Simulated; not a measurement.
## VCl2O with a Cl vacancy: spectral function in the small cell's zone

Wanted: the spectral function A(k,E) of VCl2O with a Cl vacancy along the parent's path.

Main program and level: unnamed code; DFT, PBEsol+U, plane-wave PAW, default files, scalar-relativistic.

**1. The host crystal**

The structure is orthorhombic, space group Immm (No. 71). The conventional cell has a = 3.518 Å, b = 3.642 Å, c = 13.089 Å, α = 90.00°, β = 90.00°, γ = 90.00°. V has 2 O at 1.82 Å and 4 Cl at 2.42 Å nearest. Cl has 2 V at 2.42 Å nearest. Nearest to O lie 2 V at 1.82 Å. Farther neighbours and most contacts between anions are not listed.

**2. The host crystal**

The perfect host is the reference for the supercell.

Input file input.yaml:

```yaml
crystal:
  lattice:
    - [-1.758944, 1.82108, 6.544549]
    - [1.758944, -1.82108, 6.544549]
    - [1.758944, 1.82108, -6.544549]
  atoms:
    - { symbol: V, position: [0.5, 0.0, 0.5], spin: 2.0 }
    - { symbol: Cl, position: [0.372818, 0.372818, 0.0] }
    - { symbol: Cl, position: [0.627182, 0.627182, 0.0] }
    - { symbol: O, position: [0.0, 0.0, 0.0] }
magnetization:
  spin_polarized: true
kpoints:
  mp_grid: { grid: [10, 10, 10] }
scf:
  occupations: { method: fermi_dirac, width: 0.02 }
  n_extra_bands: 4
hamiltonian:
  xc: pbesol
  pseudopotentials: { kind: paw }
  hubbard: [{ species: V, l: d, u_eff: 3.25 }]
output:
  forces: true
  stress: true
```

Started as:

```sh
$ dft run input.yaml --threads 8 --pin off --max-ram 12288MiB --backend cpu --events-out ev --progress --plain --runs-dir out
```

Numbers of over 12 decimals in the logs are rounded to 6 here.

Log:

```text
Warning: the band count 21 (scf.n_extra_bands) hosts the net moment |M| = 2.0000 μB (N_el = 33) but caps the reachable moment at 2·n_bands − N_el = 9.0000 μB, below the 22 bands that the automatic rule leaves for it — a moment growing past the seed, or the majority channel's smearing tail, pins there with fewer empty majority states than that count leaves; raise or omit scf.n_extra_bands unless the cap is intended
basis.fft_grid_basis auto: the FFT boxes are laid along the combinations [[1, 0, 1], [0, 1, 1], [0, 0, 1]] of the cell's own vectors, 3.642, 3.518 and 7.017 Å long. The dense box has 25×24×48 points. Along the cell's own vectors, as sized, it would have 48×48×48, 3.84 times as many. Of the 8 symmetry operations that the crystal satisfies within crystal.symmetry.tolerance (time reversal apart; of a slab, those that ke [...]
V: projections on atomic orbitals take those of the free atom [Ne] 3s2 3p6 3d3 4s2, of charge +0.00 (hamiltonian.pseudopotentials.projection_atoms); the dataset's partial waves leave at most 5.8e-7 of an orbital's norm unspanned inside its sphere
Cl: projections on atomic orbitals take those of the free atom [Ne] 3s2 3p5, of charge +0.00 (hamiltonian.pseudopotentials.projection_atoms); the dataset's partial waves leave at most 2.1e-7 of an orbital's norm unspanned inside its sphere
O: projections on atomic orbitals take those of the free atom [He] 2s2 2p4, of charge +0.00 (hamiltonian.pseudopotentials.projection_atoms); the dataset's partial waves leave at most 1.9e-8 of an orbital's norm unspanned inside its sphere
scf.n_extra_bands = 4 over 17 filled bands (N_el = 33.0): the run solves 21 bands
Engine: dft, aarch64-unknown-linux-gnu
Pseudopotentials: kind: paw
Pseudopotential: V, paw, valence charge 13, recommended cutoff 420 eV (normal), V.paw
Pseudopotential: Cl, paw, valence charge 7, recommended cutoff 420 eV (normal), Cl.paw
Pseudopotential: O, paw, valence charge 6, recommended cutoff 420 eV (normal), O.paw
Functional definition: PBEsol
  exchange = pbesol_x
  correlation = pbesol_c
Crystal: 4 atoms, lattice volume = 83.853 Å³
Basis set: ecut = 420 eV, 1639 PW (Γ), FFT grids on a1+a3, a2+a3, a3, exchange–correlation on 50×48×96 points (8 copies of the dense FFT grid, shifted against one another)
Bands: 21, of which v1, the nominal top of the filled ones, is band 17 counted from 1 (16 counted from 0)
Symmetry: 8 space group operations
Space group: Immm (ITA 71), of the structure as read, at distance tolerance 4.4e-5 Å
Magnetic group: BNS 71.533 (UNI 631), of the structure as read, at distance tolerance 4.4e-5 Å
k-points: 171 of 1000
Non-local potential: V, projectors of the file, l = 0: 3, l = 1: 2, l = 2: 3, l = 3: 1
Non-local potential: Cl, projectors of the file, l = 0: 2, l = 1: 2, l = 2: 2
Non-local potential: O, projectors of the file, l = 0: 2, l = 1: 2, l = 2: 1
PAW form: soft (Blöchl's): semilocal exchange-correlation on the pseudo side does not see the compensation charge
PAW frozen core: V, regenerated for the run's functional, and the local potential with it (the file was generated under x = pbe(κ = 0.804, μ = 0.219515), c = pbe(β = 0.066725))
PAW frozen core: Cl, regenerated for the run's functional, and the local potential with it (the file was generated under x = pbe(κ = 0.804, μ = 0.219515), c = pbe(β = 0.066725))
PAW frozen core: O, regenerated for the run's functional, and the local potential with it (the file was generated under x = pbe(κ = 0.804, μ = 0.219515), c = pbe(β = 0.066725))
PAW one-centre angular grid: V, 590 points (default); XC on 64 Gauss nodes
PAW one-centre angular grid: Cl, 110 points (default); XC on 64 Gauss nodes
PAW one-centre angular grid: O, 110 points (default); XC on 64 Gauss nodes
Initial density: superposition of atomic densities (chi_scale 0.1, normalization cell, long waves kept (reshape's long-wave potential 0.11 eV rms))
Starting moments: Σ|m| = 2 μB on 1 of 4 sites
Initial wavefunctions: pseudopotential atomic-orbital guess
Functional: x = pbesol(κ = 0.804, μ = 0.123457), c = pbesol(β = 0.046)
SCF iter   1: F=—  HF=-5568.813942 eV  |F-HF|=—  |Δ(HF+E_count)|=         —  Δρ=4.45e-2 (↑4.45e-2 ↓3.80e-2)  dr2=8.94e0  dr2_m=3.49e-1  M=1.054 μB ∫|m|=2.828 μB  β_m=0.30  ethr=3.10e-3  ⟨swp⟩=6.4  Hψ=33725  notcnv=0
preconditioner: auto → Kerker (q_TF=auto, 2.336 Å⁻¹)  [metal: Δε(μ)=0.003 eV  Ē_g=7.841 eV  σ=0.020 eV  W_gap=0.04  n_scr=20 (ndim 8)  ℏωp=20.3 eV  f_vac=0.137  D(μ)=2.35/eV (n_scr^D=16)]
spin=Collinear: Kerker preconditioning applied to the charge; magnetization (m = ρ↑ − ρ↓) channel mixes plain (no charge-response kernel on spin).
SCF iter   2: F=—  HF=-5568.465692 eV  |F-HF|=—  |Δ(HF+E_count)|=   3.48e-1  Δρ=3.39e-2 (↑3.39e-2 ↓2.18e-2)  dr2=1.28e0  dr2_m=3.86e-1  M=1.000 μB ∫|m|=2.154 μB  β_m=0.30  ethr=3.10e-3  ⟨swp⟩=3.7  Hψ=17209  notcnv=0  defer=171
SCF iter   3: F=—  HF=-5568.573045 eV  |F-HF|=—  |Δ(HF+E_count)|=   1.07e-1  Δρ=2.26e-2 (↑2.26e-2 ↓1.60e-2)  dr2=7.15e-1  dr2_m=1.98e-1  M=1.000 μB ∫|m|=2.185 μB  β_m=0.30  ethr=3.10e-3  ⟨swp⟩=2.0  Hψ=9463  notcnv=0  defer=171
SCF iter   4: F=—  HF=-5568.587559 eV  |F-HF|=—  |Δ(HF+E_count)|=   1.45e-2  Δρ=1.41e-2 (↑1.41e-2 ↓1.23e-2)  dr2=1.72e-1  dr2_m=1.18e-1  M=1.000 μB ∫|m|=2.102 μB  β_m=0.30  ethr=2.17e-3  ⟨swp⟩=2.1  Hψ=11451  notcnv=0  defer=171
SCF iter   5: F=—  HF=-5568.647033 eV  |F-HF|=—  |Δ(HF+E_count)|=   5.95e-2  Δρ=1.14e-2 (↑1.14e-2 ↓1.02e-2)  dr2=5.90e-2  dr2_m=8.15e-2  M=1.000 μB ∫|m|=1.984 μB  β_m=0.30  ethr=5.22e-4  ⟨swp⟩=2.2  Hψ=11089  notcnv=0  defer=171
SCF iter   6: F=—  HF=-5568.698611 eV  |F-HF|=—  |Δ(HF+E_count)|=   5.16e-2  Δρ=9.43e-3 (↑5.69e-3 ↓9.43e-3)  dr2=4.59e-2  dr2_m=3.89e-2  M=1.000 μB ∫|m|=1.982 μB  β_m=1.00  ethr=1.79e-4  ⟨swp⟩=2.1  Hψ=11699  notcnv=0  defer=171
SCF iter   7: F=—  HF=-5568.733453 eV  |F-HF|=—  |Δ(HF+E_count)|=   3.48e-2  Δρ=2.58e-3 (↑1.62e-3 ↓2.58e-3)  dr2=8.89e-3  dr2_m=2.24e-3  M=1.000 μB ∫|m|=1.901 μB  β_m=0.30  ethr=1.39e-4  ⟨swp⟩=3.1  Hψ=14174  notcnv=0  defer=171
SCF iter   8: F=—  HF=-5568.753553 eV  |F-HF|=—  |Δ(HF+E_count)|=   2.01e-2  Δρ=2.39e-3 (↑2.39e-3 ↓2.19e-3)  dr2=2.20e-3  dr2_m=3.58e-3  M=1.000 μB ∫|m|=1.850 μB  β_m=0.30  ethr=2.69e-5  ⟨swp⟩=2.1  Hψ=11823  notcnv=0  defer=171
Mixer restart at iter 8: flushing history
spin-set hold released at iteration 8 (site moments contracting): the magnetisation degrees of freedom join the quasi-Newton model from the next iteration; the mixer history was flushed
SCF iter   9: F=—  HF=-5568.763978 eV  |F-HF|=—  |Δ(HF+E_count)|=   1.04e-2  Δρ=3.00e-3 (↑3.00e-3 ↓1.86e-3)  dr2=2.68e-3  dr2_m=4.40e-3  M=1.000 μB ∫|m|=1.806 μB  β_m=0.65  ethr=6.66e-6  ⟨swp⟩=1.8  Hψ=9282  notcnv=0  defer=171
SCF iter  10: F=—  HF=-5568.783131 eV  |F-HF|=—  |Δ(HF+E_count)|=   1.92e-2  Δρ=3.35e-3 (↑7.74e-4 ↓3.35e-3)  dr2=1.19e-2  dr2_m=1.61e-3  M=1.000 μB ∫|m|=1.697 μB  β_m=0.63  ethr=6.66e-6  ⟨swp⟩=2.5  Hψ=15595  notcnv=0  defer=171
SCF iter  11: F=—  HF=-5568.784815 eV  |F-HF|=—  |Δ(HF+E_count)|=   1.68e-3  Δρ=1.91e-3 (↑1.91e-3 ↓1.07e-3)  dr2=9.27e-4  dr2_m=1.67e-3  M=1.000 μB ∫|m|=1.607 μB  β_m=0.82  ethr=6.66e-6  ⟨swp⟩=2.1  Hψ=14889  notcnv=0  defer=171
SCF iter  12: F=—  HF=-5568.786139 eV  |F-HF|=—  |Δ(HF+E_count)|=   1.32e-3  Δρ=4.46e-4 (↑4.46e-4 ↓3.81e-4)  dr2=1.95e-4  dr2_m=9.33e-5  M=1.000 μB ∫|m|=1.553 μB  β_m=0.80  ethr=2.81e-6  ⟨swp⟩=2.1  Hψ=13753  notcnv=0  defer=171
SCF iter  13: F=—  HF=-5568.786211 eV  |F-HF|=—  |Δ(HF+E_count)|=   7.18e-5  Δρ=1.84e-4 (↑1.03e-4 ↓1.84e-4)  dr2=1.84e-5  dr2_m=1.18e-5  M=1.000 μB ∫|m|=1.537 μB  β_m=0.84  ethr=5.92e-7  ⟨swp⟩=2.0  Hψ=13420  notcnv=0  defer=171
SCF iter  14: F=—  HF=-5568.786226 eV  |F-HF|=—  |Δ(HF+E_count)|=   1.53e-5  Δρ=7.59e-5 (↑7.59e-5 ↓3.52e-5)  dr2=8.43e-6  dr2_m=1.41e-6  M=1.000 μB ∫|m|=1.530 μB  β_m=0.92  ethr=5.57e-8  ⟨swp⟩=2.0  Hψ=11303  notcnv=0  defer=171
SCF iter  15: F=—  HF=-5568.786227 eV  |F-HF|=—  |Δ(HF+E_count)|=   1.06e-6  Δρ=1.14e-5 (↑1.14e-5 ↓7.94e-6)  dr2=1.11e-6  dr2_m=2.59e-8  M=1.000 μB ∫|m|=1.529 μB  β_m=0.96  ethr=2.56e-8  ⟨swp⟩=2.0  Hψ=11705  notcnv=0  defer=171
SCF iter  16: F=—  HF=-5568.786227 eV  |F-HF|=—  |Δ(HF+E_count)|=   4.22e-8  Δρ=1.07e-5 (↑1.07e-5 ↓4.80e-6)  dr2=4.59e-7  dr2_m=1.30e-8  M=1.000 μB ∫|m|=1.529 μB  β_m=0.98  ethr=3.37e-9  ⟨swp⟩=1.8  Hψ=9185  notcnv=0  defer=171
SCF iter  17: F=-5568.786227 eV  HF=-5568.786227 eV  |F-HF|=2.02e-10  |Δ(HF+E_count)|=   3.85e-8  Δρ=2.84e-6 (↑2.84e-6 ↓2.36e-6)  dr2=2.77e-8  dr2_m=1.35e-9  M=1.000 μB ∫|m|=1.529 μB  ethr=3.03e-10  ⟨swp⟩=2.8  Hψ=24503  notcnv=0
SCF 1 converged in 17 iterations: F = -5568.786227 eV  dr2 = 2.77e-8
  greatest PAW one-centre occupation: 1.000 electrons in one spin orbital (limit 2), on the V atom at site 0 (counted from 0), in its partial waves of l = 0
SCF converged after 17 iterations
Magnetization: 1.0000 μB (17.0000 up, 16.0000 down)
Absolute magnetization: 1.5291 μB (∫|ρ↑−ρ↓|, with the PAW one-centre terms)
Spin contamination: 0.0423 ħ² per cell (⟨S²⟩ above its minimum at these occupations)
Per-site moments (μB) at R_I (Å): [(0.876599, 0.7511955), (-0.037309, 0.998991), (-0.037309, 0.998991), (-0.146319, 0.7511955)]
Free energy (F): -5568.786227 eV
Harris-Foulkes:  -5568.786227 eV  (|F-HF|=2.02e-10)
Internal energy: -5568.786227 eV  (E = F + TS)
E sigma→0 (E₀):  -5568.786227 eV
Fermi energy:    3.008226 eV
--- Per-component energies (eV) ---
  E_band       = -400.154743
  E_kinetic    = 825.071301
  E_local      = -3425.042224  (includes V_loc(G=0)·N_el)
  E_nonlocal   = 58.069996
  E_hartree    = 1430.190100
  E_xc         = -411.277729
  E_vxc        = -497.016952  (∫ρ·V_xc dr)
  E_hubbard    = 2.666481  (on-site DFT+U / exact-exchange correction)
  E_vhub       = 0.002048  (the Hubbard potential's part of the band-sum identity)
  E_paw        = -2518.745691  (= ΣΔE_a)
  E_vpaw       = -221.621875  (= ΣTr[D̂ρ^β])
  E_aug_tail   = 0.002840  (compensation charges beyond the density's cutoff)
  E_ewald      = -1530.063133
  E_core_change = 0.341831  (= ΣΔE_core)
  E_smearing   = -0.000000  (= −TS)
  E_closure    = -0.000000  (closes the sum)
  Σ components = -5568.786227   (vs F -5568.786227, Δ=0.00e0)
--- Forces (eV/Å), atoms counted from 1 ---
  atom   1  V     -0.00000000     0.00000000     0.00000000
  atom   2  Cl     0.00000000     0.00000000     0.36521172
  atom   3  Cl    -0.00000000     0.00000000    -0.36521172
  atom   4  O     -0.00000000     0.00000000     0.00000000
  max |Σ_I F_I| component: 5.57e-29 eV/Å
--- Stress (GPa, compression-positive) ---
       -2.838911       0.000000       0.000000
        0.000000      -6.411019      -0.000000
        0.000000      -0.000000      -2.429806
  P = ⅓ Tr σ = -3.8932 GPa (-38.932 kbar)
Occupation matrices written to <dir>
```

Run time: 6.4 s. Hardware: 8 threads of Arm Neoverse V2, shared host; peak memory 0.98 GiB.

In the SCF lines HF is the Harris–Foulkes energy and dr2 the Hartree energy of the density residual, in eV; the loop may stop once dr2 is under the threshold and the program's other checks hold. Hψ counts applications of the Hamiltonian.

This step gave:

```yaml
free_energy: -5568.7862 eV
fermi_energy: 3.008 eV
gap_by_band_count: 0.8776 eV
magnetization: 1.0000 μB
absolute_magnetization: 1.529 μB
site_moments: 0.8766, -0.03731, -0.03731, -0.1463 μB
symmetry_operations: 8
pressure: -3.893 GPa
```

At this lattice the functional leaves a pressure of -3.9 GPa, which narrows the bands against the functional's own equilibrium.

The run ends at a pressure of -3.89 GPa, with forces up to 0.37 eV/Å.

**3. Relaxation**

System of this step: V4Cl7O4. The cell holds 15 atoms: 4 V, 7 Cl and 4 O. Cell: a = 5.064 Å, b = 8.602 Å, c = 8.602 Å, α = 99.1°, β = 74.1°, γ = 74.1°. It derives from VCl2O. How the cell was made: vacancy; removed: Cl. Nearest the centre at fractional (0.250, 0.877, 0.623): V4 at 2.42 Å, V1 at 2.42 Å, O14 at 3.03 Å, O15 at 3.03 Å, O12 at 3.03 Å, Cl6 at 3.33 Å, Cl10 at 3.52 Å, Cl9 at 3.52 Å.

Atoms near a foreign or missing neighbour move off the ideal sites, so they are relaxed first.

Input file input.yaml:

```yaml
crystal:
  lattice:
    - [3.517888, 3.64216, 0.0]
    - [5.276832, -1.82108, 6.544549]
    - [5.276832, -1.82108, -6.544549]
  atoms:
    - { symbol: V, position: [0.375, 0.875, 0.875], spin: 2.0 }
    - { symbol: V, position: [0.625, 0.125, 0.125], spin: 2.0 }
    - { symbol: V, position: [0.875, 0.375, 0.375], spin: 2.0 }
    - { symbol: V, position: [0.125, 0.625, 0.625], spin: 2.0 }
    - { symbol: Cl, position: [0.0, 0.372818, 0.627182] }
    - { symbol: Cl, position: [0.25, 0.622818, 0.877182] }
    - { symbol: Cl, position: [0.5, 0.872818, 0.127182] }
    - { symbol: Cl, position: [0.75, 0.122818, 0.377182] }
    - { symbol: Cl, position: [0.0, 0.627182, 0.372818] }
    - { symbol: Cl, position: [0.5, 0.127182, 0.872818] }
    - { symbol: Cl, position: [0.75, 0.377182, 0.122818] }
    - { symbol: O, position: [0.0, 0.0, 0.0] }
    - { symbol: O, position: [0.25, 0.25, 0.25] }
    - { symbol: O, position: [0.5, 0.5, 0.5] }
    - { symbol: O, position: [0.75, 0.75, 0.75] }
magnetization:
  spin_polarized: true
kpoints:
  mp_grid: { grid: [6, 4, 4] }
scf:
  occupations: { method: fermi_dirac, width: 0.02 }
  n_extra_bands: 13
hamiltonian:
  xc: pbesol
  pseudopotentials: { kind: paw }
  hubbard: [{ species: V, l: d, u_eff: 3.25 }]
output:
  forces: true
relax:
  f_tol: 0.04
  max_steps: 40
```

Log:

```text
Warning: the band count 76 (scf.n_extra_bands) hosts the net moment |M| = 8.0000 μB (N_el = 125) but caps the reachable moment at 2·n_bands − N_el = 27.0000 μB, below the 82 bands that the automatic rule leaves for it — a moment growing past the seed, or the majority channel's smearing tail, pins there with fewer empty majority states than that count leaves; raise or omit scf.n_extra_bands unless the cap is intended
V: projections on atomic orbitals take those of the free atom [Ne] 3s2 3p6 3d3 4s2, of charge +0.00 (hamiltonian.pseudopotentials.projection_atoms); the dataset's partial waves leave at most 5.8e-7 of an orbital's norm unspanned inside its sphere
Cl: projections on atomic orbitals take those of the free atom [Ne] 3s2 3p5, of charge +0.00 (hamiltonian.pseudopotentials.projection_atoms); the dataset's partial waves leave at most 2.1e-7 of an orbital's norm unspanned inside its sphere
O: projections on atomic orbitals take those of the free atom [He] 2s2 2p4, of charge +0.00 (hamiltonian.pseudopotentials.projection_atoms); the dataset's partial waves leave at most 1.9e-8 of an orbital's norm unspanned inside its sphere
scf.n_extra_bands = 13 over 63 filled bands (N_el = 125.0): the run solves 76 bands
Engine: dft, aarch64-unknown-linux-gnu
Pseudopotentials: kind: paw
Pseudopotential: V, paw, valence charge 13, recommended cutoff 420 eV (normal), V.paw
Pseudopotential: Cl, paw, valence charge 7, recommended cutoff 420 eV (normal), Cl.paw
Pseudopotential: O, paw, valence charge 6, recommended cutoff 420 eV (normal), O.paw
Functional definition: PBEsol
  exchange = pbesol_x
  correlation = pbesol_c
Crystal: 15 atoms, lattice volume = 335.414 Å³
Basis set: ecut = 420 eV, 6569 PW (Γ), exchange–correlation on 72×120×120 points (8 copies of the dense FFT grid, shifted against one another)
Bands: 76, of which v1, the nominal top of the filled ones, is band 63 counted from 1 (62 counted from 0)
Symmetry: 2 space group operations
Space group: C2 (ITA 5), of the structure as read, at distance tolerance 6.9e-5 Å
Magnetic group: BNS 5.13 (UNI 20), of the structure as read, at distance tolerance 6.9e-5 Å
k-points: 34 of 96 (time reversal used)
Non-local potential: V, projectors of the file, l = 0: 3, l = 1: 2, l = 2: 3, l = 3: 1
Non-local potential: Cl, projectors of the file, l = 0: 2, l = 1: 2, l = 2: 2
Non-local potential: O, projectors of the file, l = 0: 2, l = 1: 2, l = 2: 1
PAW form: soft (Blöchl's): semilocal exchange-correlation on the pseudo side does not see the compensation charge
PAW frozen core: V, regenerated for the run's functional, and the local potential with it (the file was generated under x = pbe(κ = 0.804, μ = 0.219515), c = pbe(β = 0.066725))
[...]
Mixer restart at iter 40: flushing history
SCF iter  41: F=—  HF=-21212.293838 eV  |F-HF|=—  |Δ(HF+E_count)|=         —  Δρ=8.87e-5 (↑8.87e-5 ↓5.37e-5)  dr2=2.06e-5  dr2_m=1.06e-5  M=5.000 μB ∫|m|=7.566 μB  β_m=0.25  ethr=1.14e-8  ⟨swp⟩=3.6  Hψ=9294  notcnv=0  defer=330
SCF iter  42: F=—  HF=-21212.293847 eV  |F-HF|=—  |Δ(HF+E_count)|=   8.96e-6  Δρ=8.81e-5 (↑8.81e-5 ↓4.44e-5)  dr2=2.19e-5  dr2_m=9.70e-6  M=5.000 μB ∫|m|=7.565 μB  β_m=0.33  ethr=1.14e-8  ⟨swp⟩=2.1  Hψ=8335  notcnv=0  defer=330
SCF iter  43: F=—  HF=-21212.293901 eV  |F-HF|=—  |Δ(HF+E_count)|=         —  Δρ=1.01e-4 (↑1.01e-4 ↓4.22e-5)  dr2=9.70e-6  dr2_m=1.23e-5  M=5.000 μB ∫|m|=7.564 μB  β_m=1.00  ethr=1.14e-8  ⟨swp⟩=2.2  Hψ=7537  notcnv=0  defer=330
Mixer restart at iter 43: flushing history
SCF iter  44: F=—  HF=-21211.253376 eV  |F-HF|=—  |Δ(HF+E_count)|=         —  Δρ=8.13e-3 (↑8.13e-3 ↓4.11e-5)  dr2=3.33e-1  dr2_m=5.04e-2  M=5.000 μB ∫|m|=8.085 μB  ethr=4.00e-5  ⟨swp⟩=3.1  Hψ=8411  notcnv=0  defer=372
Mixer restart at iter 44: flushing history
SCF iter  45: F=—  HF=-21212.293860 eV  |F-HF|=—  |Δ(HF+E_count)|=         —  Δρ=7.96e-5 (↑7.96e-5 ↓4.37e-5)  dr2=4.23e-5  dr2_m=6.18e-6  M=5.000 μB ∫|m|=7.564 μB  β_m=0.33  ethr=7.76e-9  ⟨swp⟩=3.0  Hψ=8993  notcnv=0  defer=330
SCF iter  46: F=—  HF=-21212.293880 eV  |F-HF|=—  |Δ(HF+E_count)|=   2.09e-5  Δρ=1.32e-4 (↑1.32e-4 ↓4.90e-5)  dr2=1.58e-4  dr2_m=1.02e-5  M=5.000 μB ∫|m|=7.564 μB  β_m=0.25  ethr=7.76e-9  ⟨swp⟩=2.9  Hψ=11356  notcnv=0  defer=330  recentre
SCF iter  47: F=-21212.293875 eV  HF=-21212.293866 eV  |F-HF|=8.82e-6  |Δ(HF+E_count)|=   1.45e-5  Δρ=5.47e-5 (↑5.47e-5 ↓2.93e-5)  dr2=4.35e-6  dr2_m=4.23e-6  M=5.000 μB ∫|m|=7.564 μB  ethr=7.76e-9  ⟨swp⟩=2.0  Hψ=16348  notcnv=0
SCF 1 converged in 47 iterations: F = -21212.293875 eV  dr2 = 4.35e-6
[... from here on, the SCF cycles and remarks between the steps are left out, and one step in 5 is shown ...]
relax step   1: F+E_penalty+E_count = -21212.29387477 eV  Δ(F+E_penalty+E_count) = +0.000e0 eV  max|allowed force component| = 1.621e0 eV/Å  Δτ_max = 0.0000 Å  (47 SCF iters, dr2 threshold 4.00e-5 eV, accepted)
relax step   2: F+E_penalty+E_count = -21212.70614005 eV  Δ(F+E_penalty+E_count) = -4.123e-1 eV  max|allowed force component| = 3.980e-1 eV/Å  Δτ_max = 0.1943 Å  (13 SCF iters, dr2 threshold 1.00e-4 eV, accepted)
relax step   5: F+E_penalty+E_count = -21212.85974367 eV  Δ(F+E_penalty+E_count) = -6.279e-2 eV  max|allowed force component| = 1.384e0 eV/Å  Δτ_max = 0.0326 Å  (14 SCF iters, dr2 threshold 1.00e-4 eV, accepted)
relax step  10: F+E_penalty+E_count = -21213.07701703 eV  Δ(F+E_penalty+E_count) = -1.499e-3 eV  max|allowed force component| = 8.008e-2 eV/Å  Δτ_max = 0.0294 Å  (11 SCF iters, accepted)
relax step  15: F+E_penalty+E_count = -21213.13782821 eV  Δ(F+E_penalty+E_count) = -2.336e-2 eV  max|allowed force component| = 6.267e-1 eV/Å  Δτ_max = 0.0395 Å  (17 SCF iters, accepted)
relax step  18: F+E_penalty+E_count = -21213.18892615 eV  Δ(F+E_penalty+E_count) = -1.431e-2 eV  max|allowed force component| = 4.017e-1 eV/Å  Δτ_max = 0.0423 Å  (21 SCF iters, accepted)
[...]
spin=Collinear: Resta preconditioning applied to the charge; magnetization (m = ρ↑ − ρ↓) channel mixes plain (no charge-response kernel on spin).
[...]
[key lines of the parts left out:]
SCF converged after 9 iterations
Magnetization: 5.0000 μB (65.0000 up, 60.0000 down)
Free energy (F): -21213.077785 eV
Fermi energy:    3.271951 eV
```

Run time: 29 min. Hardware: 8 threads; peak memory 6.3 GiB.

The run was cut off at its time limit.

[end of part 1 of 3]

[Logs are printed without paths, hosts, clocks, repeated set-up lines and the standing remarks that a program may print on its own settings, such as how far it seeks lower states.]

[Hosts, paths, dates, database ids (printed as entryN), source tags and the programs' standing remarks are cut or masked in the printed files.]

[Maps of the electrostatic potential energy from the program leave out the sawtooth potential of an applied field or a dipole correction, so their vacuum need not be flat; work functions include it.]
